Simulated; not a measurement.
**CoAsS3 (P4mm): the Drude term of Re ε in the infrared**

Re ε of CoAsS3 (P4mm) along x at low photon energies is read from one computed spectrum; the carriers' damping was typed as γ = 0.03 eV. x, y and z are the Cartesian axes of the input cell.

Cell: a, b, c = 4.425, 4.425, 4.768 Å (primitive vectors), 5 atoms.

Method: PBE+U, independent particles, k-mesh 8×8×7 with interpolation inside its cells, Gaussian parameter 0.2 eV.

Launch of the response step: `dft run input.yaml --threads 2 --pin off --max-ram 5120MiB --backend cpu --events-out ev --progress --plain --runs-dir out`. The run took 15.8 min, on 2 threads of Arm Neoverse V2, with other jobs on the host.

```
photon energy E (eV)  wavelength (µm)    Re ε
                0.25             4.96  -134.4
                0.30             4.13   -89.0
                0.35             3.54   -63.4
                0.40             3.10   -47.4
                0.50             2.48       ?
                0.60             2.07   -15.5
                0.70             1.77    -7.7
```

A Drude term over a constant background gives Re ε = ε_b − ωp²/(E² + γ²), linear in 1/(E² + γ²).

Working, on the rows shown:

| x = 1/(E² + γ²) (eV⁻²) | y = Re ε |
| --- | --- |
| 15.7729 | -134.4 |
| 11.0011 | -89 |
| 8.10373 | -63.4 |
| 6.21504 | -47.4 |
| 2.77085 | -15.5 |
| 2.03707 | -7.7 |

Means: x̄ = 7.6501, ȳ = -59.567. Σ(x − x̄)(y − ȳ) = -1232, Σ(x − x̄)² = 134.8. Slope = -1232 / 134.8 = -9.139; intercept = ȳ − slope · x̄ = 10.348. The line misses the rows shown by at most 1.2.

Q: Fill in the last column of the withheld row.

A: At x = 3.9857 the line gives y = -26.077. The run gave -27.8, so the interpolation is off by 1.7, 1.4 % of the range in the table.

Refitted with all rows, the slope is -9.102 and the intercept 9.8383. These give ωp = √(−slope) = 3.02 eV, against 3.41 eV from the program's Fermi-surface sum, and an intercept of 9.8. Taking the program's Drude term off the rows leaves 50 at the lowest energy and 16 at the highest, so the background isn't constant: interband transitions lie in or near the window, and neither fitted number can be trusted. The structure is a model and need not exist. The values come from a sum over the points of one k-mesh and carry its error, which is largest for Fermi-surface quantities. Spin-orbit coupling is left out.

[Logs are printed without paths, hosts, clocks, repeated set-up lines and the standing remarks that a program may print on its own settings, such as how far it seeks lower states.]
